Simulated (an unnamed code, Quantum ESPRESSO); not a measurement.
# AlN (Fm-3m): faulty phonon inputs

Aim: a sound run on AlN (Fm-3m), then inputs with one fault each.

Calculated with Quantum ESPRESSO 7.5; DFT LDA, scalar-relativistic, plane waves, PseudoDojo norm-conserving pseudopotentials.

Report form: the programs' logs are mostly left out.

## (1) Set-up

It takes space group Fm-3m (No. 225, cubic). The conventional cell has a = 4.004 Å, b = 4.004 Å, c = 4.004 Å, α = 90.00°, β = 90.00°, γ = 90.00°. Al has 6 N at 2.00 Å nearest. N has 6 Al at 2.00 Å nearest. Farther neighbours and most contacts between anions are not listed.

As a file:

```cif
data_structure
_symmetry_space_group_name_H-M 'Fm-3m'
_symmetry_Int_Tables_number 225
_cell_length_a 4.0035
_cell_length_b 4.0035
_cell_length_c 4.0035
_cell_angle_alpha 90.000
_cell_angle_beta 90.000
_cell_angle_gamma 90.000
_cell_volume 64.17
loop_
_atom_site_label
_atom_site_type_symbol
_atom_site_symmetry_multiplicity
_atom_site_Wyckoff_symbol
_atom_site_fract_x
_atom_site_fract_y
_atom_site_fract_z
_atom_site_occupancy
Al1 Al 4 b 0.00000 0.50000 0.00000 1
N1 N 4 a 0.00000 0.00000 0.00000 1
```

## (2) Self-consistent run for the response

The response is built on this ground state, so it is converged far tighter than an energy would need. With a gap, occupations are fixed, which also allows the response to an electric field.

The input, scf.in:

```
&CONTROL
  calculation = 'scf'
  prefix      = 'x'
  outdir      = './tmp'
  pseudo_dir  = './pseudo'
  tprnfor     = .true.
  tstress     = .true.
/
&SYSTEM
  ibrav       = 2
  celldm(1)   = 7.56554135
  nat         = 2
  ntyp        = 2
  ecutwfc     = 84.0
  occupations = 'fixed'
  nbnd        = 6
/
&ELECTRONS
  conv_thr         = 1.0d-12
  mixing_beta      = 0.7
  electron_maxstep = 100
/
ATOMIC_SPECIES
 Al     26.9815  Al.upf
 N      14.0070  N.upf
ATOMIC_POSITIONS crystal
 Al     0.500000000   0.500000000   0.500000000
 N      0.000000000   0.000000000   0.000000000
K_POINTS automatic
 8 8 8 0 0 0
```

The run is started by

```bash
$ OMP_NUM_THREADS=1 mpirun -n 2 pw.x -nk 2 -in scf.in > scf.out
```

It took 7.1 s on 2 MPI ranks of Arm Neoverse N1, shared host; 12 s of CPU time.

Read from the output:

```
volume per atom   : 8.021 Å³
pressure          : -0.007000 GPa
gap on the k-mesh : 4.768 eV
```

The cell stands at -0.0070 GPa, close enough for phonons.

## (3) Linear response at Γ

At q = 0 one unit cell holds all displacements; symmetry groups them into irreducible representations that are solved one by one. The response to a field gives ε∞ and the Born charges, which polar modes need.

The input, ph.in:

```
phonons
&INPUTPH
  prefix = 'x'
  outdir = './tmp'
  fildyn = 'g.dyn'
  tr2_ph = 1.0d-18
  epsil  = .true.
/
0.000000000 0.000000000 0.000000000
```

The run is started by

```bash
$ OMP_NUM_THREADS=1 mpirun -n 2 ph.x -nk 2 -in ph.in > ph.out
```

The job ended after 45 s (2 MPI ranks).

This step gave:

```
miss of the charge sum rule                                       : 0.01002 e
largest acoustic frequency at the zone centre before the sum rule : -1.36 cm⁻¹
highest optical zone-centre mode (no LO-TO term)                  : 483.6 cm⁻¹
lowest optical zone-centre mode                                   : 483.6 cm⁻¹
mean high-frequency dielectric constant                           : 4.986
largest Born charge in size (third of the trace)                  : 2.936 e
```

Born charge (rows field, columns displacement), before the sum rule (e), principal values of the symmetric part by kind of site:

```tsv
atom	atoms with these values	low	middle	high	mean
Al1	1	2.93	2.93	2.93	2.93
N2	1	-2.94	-2.94	-2.94	-2.94
```

In full for Al1:

```
2.93 0.00 0.00
0.00 2.93 0.00
0.00 0.00 2.93
```

High-frequency dielectric tensor:

```
4.99 0.00 0.00
0.00 4.99 0.00
0.00 0.00 4.99
```

The acoustic modes at Γ come out as far as 1.4 cm⁻¹ from zero, where they should vanish, a small numerical error; the Born charges miss their sum rule by 0.010 e, which is good.

## (4) Self-consistent run for the response: the stress asked of a hybrid functional under k-point pools

Edit scf.in of step 2 so:

```diff
@@ -14,2 +14,3 @@
   ecutwfc     = 84.0
+  input_dft   = 'pbe0'
   occupations = 'fixed'
@@ -18,5 +19,5 @@
 &ELECTRONS
-  conv_thr         = 1.0d-12
+  conv_thr         = 1.0d-10
   mixing_beta      = 0.7
-  electron_maxstep = 100
+  electron_maxstep = 60
 /
@@ -29,2 +30,2 @@
 K_POINTS automatic
- 8 8 8 0 0 0
+ 2 2 2 0 0 0
```

The run is started by

```bash
$ OMP_NUM_THREADS=1 mpirun -n 2 pw.x -nk 2 -in scf.in > scf.out
```

Wall time 0.65 s (2 MPI ranks).

The program refused the input: “Error in routine setup (1): stress for hybrid functionals not available with pools”.

The fault: the stress asked of a hybrid functional under k-point pools.

Without stress or pools pw.x would run, but ph.x has no response for exact exchange either; displaced cells are the way.

## (5) Zone-centre response: a prefix that no ground state has

It starts from a fresh copy of the ground state of step 2.

The input, ph.in:

```
phonons
&INPUTPH
  prefix = 'y'
  outdir = './tmp'
  fildyn = 'b.dyn'
  tr2_ph = 1.0d-18
  epsil  = .true.
/
0.000000000 0.000000000 0.000000000
```

The run is started by

```bash
$ OMP_NUM_THREADS=1 mpirun -n 2 ph.x -nk 2 -in ph.in > ph.out
```

The job ended after 0.57 s (2 MPI ranks).

The program refused the input: “Error in routine read_xml_file (1): fatal error reading xml file”.

The fault: a prefix that no ground state has.

prefix and outdir have to be those of the pw.x run.

## (6) What came out

| Property | Result |
| --- | --- |
| The stress asked of a hybrid functional under k-point pools (pw.x) | refused: Error in routine setup (1): stress for hybrid functionals not available with pools |
| A prefix that no ground state has (ph.x) | refused: Error in routine read_xml_file (1): fatal error reading xml file |

An error message ends the chain for the stress asked of a hybrid functional under k-point pools and a prefix that no ground state has.

[Host names and launcher messages were left out of these logs when they were recorded.]

[Logs are printed without paths, hosts, clocks, repeated set-up lines and the standing remarks that a program may print on its own settings, such as how far it seeks lower states.]

[Hosts, paths, dates, database ids (printed as entryN), source tags and the programs' standing remarks are cut or masked in the printed files.]
